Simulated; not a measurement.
# Optical response of TiS2, part 2 of 2

Aim: the dielectric function of TiS2, and the optical constants that follow from it. The cell comes from an older database entry, whose edges can differ from later determinations, mostly by under a per cent.

DFT, PBE, plane-wave PAW, default files, scalar-relativistic, independent-particle optical response without local fields.

So far. Step 2 (Ground state and bands): There are states at the Fermi level within the smearing, so the occupations stay smeared and the carriers get a Drude term. The cell is left with a pressure of 0.4 GPa and forces up to 0.13 eV/Å, as it stands unrelaxed at this level.

The database entry behind the starting cell is an old determination (1949), so it need not match the best structure at ambient conditions.

## (3) Spectrum (continued)

The Re ε by photon energy:

| photon energy (eV) | E ∥ x or y | E ∥ z |
| --- | --- | --- |
| 1 | 22.3 | 16.3 |
| 2 | -6.94 | 5.48 |
| 3 | 6.32 | 9.01 |
| 4 | 2.59 | 7.33 |
| 5 | -3.07 | -0.0412 |
| 6 | -2.10 | -0.557 |
| 7 | -0.810 | -0.279 |
| 8 | 2.06 | 2.26 |
| 9 | 2.77 | 2.11 |
| 10 | 0.0581 | -1.00 |
| 11 | -0.288 | 0.378 |
| 12 | -1.22 | -1.20 |
| 13 | -1.20 | -1.63 |
| 14 | -1.76 | -1.91 |
| 15 | -1.30 | -1.15 |
| 16 | -0.902 | -0.792 |
| 17 | -0.612 | -0.521 |
| 18 | -0.453 | -0.439 |
| 19 | -0.222 | -0.288 |
| 20 | -0.0200 | -0.0385 |

Reflectivity at normal incidence against photon energy; read off at these points:

| photon energy (eV) | E ∥ x or y (%) | E ∥ z (%) |
| --- | --- | --- |
| 0.50 | 46.1 | 31.7 |
| 1.00 | 47.4 | 40.3 |
| 1.50 | 54.9 | 37.2 |
| 2.00 | 60.6 | 27.2 |
| 2.50 | 28.1 | 23.9 |
| 3.00 | 32.3 | 27.6 |
| 3.50 | 37.6 | 35.5 |
| 4.00 | 40.1 | 40.0 |
| 4.50 | 45.1 | 38.8 |
| 4.90 | 48.9 | 41.7 |
| 5.00 | 48.6 | 41.6 |
| 5.50 | 45.1 | 38.3 |
| 6.00 | 42.8 | 35.4 |
| 6.50 | 46.8 | 28.8 |
| 7.00 | 35.3 | 25.9 |
| 7.50 | 9.06 | 17.4 |
| 8.00 | 9.69 | 17.7 |
| 8.50 | 14.4 | 20.0 |
| 9.00 | 21.1 | 30.1 |
| 9.50 | 25.5 | 29.8 |
| 10.00 | 32.4 | 35.8 |
| 10.50 | 30.7 | 28.8 |
| 11.00 | 30.4 | 28.5 |
| 11.50 | 32.6 | 37.6 |
| 12.00 | 35.6 | 35.5 |
| 12.50 | 39.7 | 42.2 |
| 13.00 | 36.0 | 41.9 |
| 13.50 | 37.4 | 41.9 |
| 14.00 | 46.8 | 51.6 |
| 14.50 | 49.1 | 55.7 |
| 14.60 | 50.1 | 56.2 |
| 15.00 | 49.6 | 50.5 |
| 15.50 | 51.0 | 50.5 |
| 15.90 | 52.9 | 49.4 |
| 16.00 | 52.3 | 48.2 |
| 16.50 | 47.9 | 47.8 |
| 17.00 | 47.5 | 44.5 |
| 17.50 | 45.9 | 38.6 |
| 18.00 | 49.2 | 40.2 |
| 18.50 | 51.3 | 50.3 |
| 18.80 | 52.1 | 53.1 |
| 19.00 | 51.3 | 55.0 |
| 19.50 | 42.3 | 48.6 |
| 20.00 | 34.4 | 39.2 |

Refractive index n and extinction k against photon energy:

| photon energy (eV) | n, E ∥ x or y | k, E ∥ x or y | n, E ∥ z | k, E ∥ z |
| --- | --- | --- | --- | --- |
| 1 | 4.95 | 1.50 | 4.18 | 1.08 |
| 2 | 2.46 | 3.60 | 2.61 | 1.15 |
| 3 | 2.88 | 1.40 | 3.07 | 0.637 |
| 4 | 2.64 | 2.09 | 3.29 | 1.87 |
| 5 | 1.69 | 2.43 | 2.19 | 2.20 |
| 6 | 1.30 | 1.95 | 1.61 | 1.78 |
| 7 | 0.613 | 1.09 | 1.14 | 1.25 |
| 8 | 1.55 | 0.600 | 1.78 | 0.960 |
| 9 | 1.98 | 1.08 | 2.12 | 1.55 |
| 10 | 1.68 | 1.66 | 1.40 | 1.72 |
| 11 | 1.42 | 1.52 | 1.60 | 1.48 |
| 12 | 1.08 | 1.54 | 1.09 | 1.55 |
| 13 | 0.890 | 1.41 | 0.804 | 1.51 |
| 14 | 0.656 | 1.48 | 0.568 | 1.49 |
| 15 | 0.456 | 1.23 | 0.409 | 1.15 |
| 16 | 0.333 | 1.01 | 0.358 | 0.959 |
| 17 | 0.325 | 0.847 | 0.336 | 0.796 |
| 18 | 0.272 | 0.726 | 0.363 | 0.755 |
| 19 | 0.211 | 0.517 | 0.198 | 0.572 |
| 20 | 0.290 | 0.322 | 0.255 | 0.322 |

The loss function −Im 1/ε at q → 0 by energy loss; read off at these points:

| energy loss (eV) | E ∥ x or y | E ∥ z |
| --- | --- | --- |
| 0.50 | 0.00882 | 0.00357 |
| 1.00 | 0.0207 | 0.0259 |
| 1.50 | 0.0259 | 0.0650 |
| 2.00 | 0.0490 | 0.0909 |
| 2.50 | 0.162 | 0.0664 |
| 3.00 | 0.0768 | 0.0406 |
| 3.50 | 0.0720 | 0.0378 |
| 4.00 | 0.0858 | 0.0599 |
| 4.50 | 0.0853 | 0.0864 |
| 5.00 | 0.107 | 0.104 |
| 5.50 | 0.151 | 0.155 |
| 6.00 | 0.168 | 0.173 |
| 6.50 | 0.219 | 0.251 |
| 7.00 | 0.548 | 0.348 |
| 7.15 | 0.859 | 0.396 |
| 7.50 | 0.488 | 0.264 |
| 8.00 | 0.242 | 0.203 |
| 8.50 | 0.184 | 0.165 |
| 9.00 | 0.165 | 0.138 |
| 9.50 | 0.172 | 0.190 |
| 10.00 | 0.180 | 0.198 |
| 10.50 | 0.250 | 0.281 |
| 11.00 | 0.231 | 0.210 |
| 11.50 | 0.250 | 0.200 |
| 12.00 | 0.266 | 0.263 |
| 12.50 | 0.263 | 0.232 |
| 13.00 | 0.325 | 0.283 |
| 13.50 | 0.316 | 0.286 |
| 14.00 | 0.283 | 0.260 |
| 14.50 | 0.320 | 0.292 |
| 15.00 | 0.382 | 0.425 |
| 15.50 | 0.438 | 0.480 |
| 16.00 | 0.531 | 0.625 |
| 16.50 | 0.693 | 0.711 |
| 17.00 | 0.812 | 0.959 |
| 17.50 | 0.975 | 1.15 |
| 18.00 | 1.09 | 1.11 |
| 18.50 | 1.42 | 1.20 |
| 19.00 | 2.25 | 1.69 |
| 19.50 | 4.21 | 3.70 |
| 20.00 | 5.29 | 5.77 |

Optical constants at common wavelengths, from n + ik = √ε:

| wavelength (nm) | n xy | k xy | R (%) xy | 1/α xy | n z | k z | R (%) z | 1/α z |
| --- | --- | --- | --- | --- | --- | --- | --- | --- |
| 1550 | 5.05 | 1.427 | 47.7 | 86 nm | 4.24 | 0.593 | 39.0 | 208 nm |
| 1064 | 5.09 | 1.631 | 48.8 | 52 nm | 3.98 | 1.432 | 40.7 | 59 nm |
| 800 | 4.84 | 3.067 | 55.5 | 21 nm | 3.05 | 1.641 | 36.1 | 39 nm |
| 633 | 2.72 | 3.733 | 60.8 | 13 nm | 2.62 | 1.194 | 27.9 | 42 nm |
| 532 | 1.73 | 2.057 | 40.8 | 21 nm | 2.62 | 0.854 | 24.2 | 50 nm |
| 405 | 2.90 | 1.444 | 33.0 | 22 nm | 3.12 | 0.651 | 28.3 | 49 nm |
| 308 | 2.64 | 2.087 | 40.0 | 12 nm | 3.26 | 1.911 | 40.2 | 13 nm |

A polished face would reflect 40 % of daylight and look orange (CIE x = 0.368, y = 0.364 under D65).

## (4) Results

| Quantity | Value |
| --- | --- |
| gap on the path | 0 eV |
| main peak of the optical conductivity above 1 eV, first axis | 9.93 eV |
| Drude plasma energy, first axis | 1.20 eV |

In words: At this level (PBE, independent particles) TiS2 is a semimetal or has a tiny gap, with few carriers whose number hangs on mesh and smearing, and a Drude plasma energy of 1.2 eV along x, 1.2 eV along y and 0.9 eV along z; it reflects 48 % at 550 nm for E ∥ x. Along x the bare Drude plasma energy is 1.2 eV; Re ε first rises through zero at 0.23 eV, far lower, because interband transitions screen the carriers. Im ε is 7.5 there, so the loss peak at that energy is weak. A polished face would reflect 40 % of daylight and look orange (CIE x = 0.368, y = 0.364 under D65). In the base run ε includes the program's bounded estimate of what the bands above those summed add. The carriers' damping of 0.05 eV is typed, not computed; at 0.8 eV the carriers give 1 % of Im ε along the first axis; the rest comes from the sum over bands, which at low energy also holds close bands and the noise of the mesh. The run has no spin polarisation; magnetic order or correlation, untested here, could change the spectrum. Bands touch or overlap by little at this level, so the carriers are few and their weight hangs on smearing, mesh and functional. The Fermi-Dirac width of 0.05 eV acts as an electron temperature of 580 K in the carriers' term.

Wall times in the study that this comes from, which may hold more runs than are used here (PBE, TiS2, 3 atoms, cutoff 420 eV), all on 4 threads of Intel Xeon 6975P-C (Granite Rapids), shared host:

| run | k-mesh | dense mesh | wall time |
| --- | --- | --- | --- |
| SCF and bands | 8×8×4 | – | 0.72 s |
| SCF and optical response | 10×10×5 | 12×12×6 | 68 s |

[Hosts, paths, dates, database ids (printed as entryN), source tags and the programs' standing remarks are cut or masked in the printed files.]
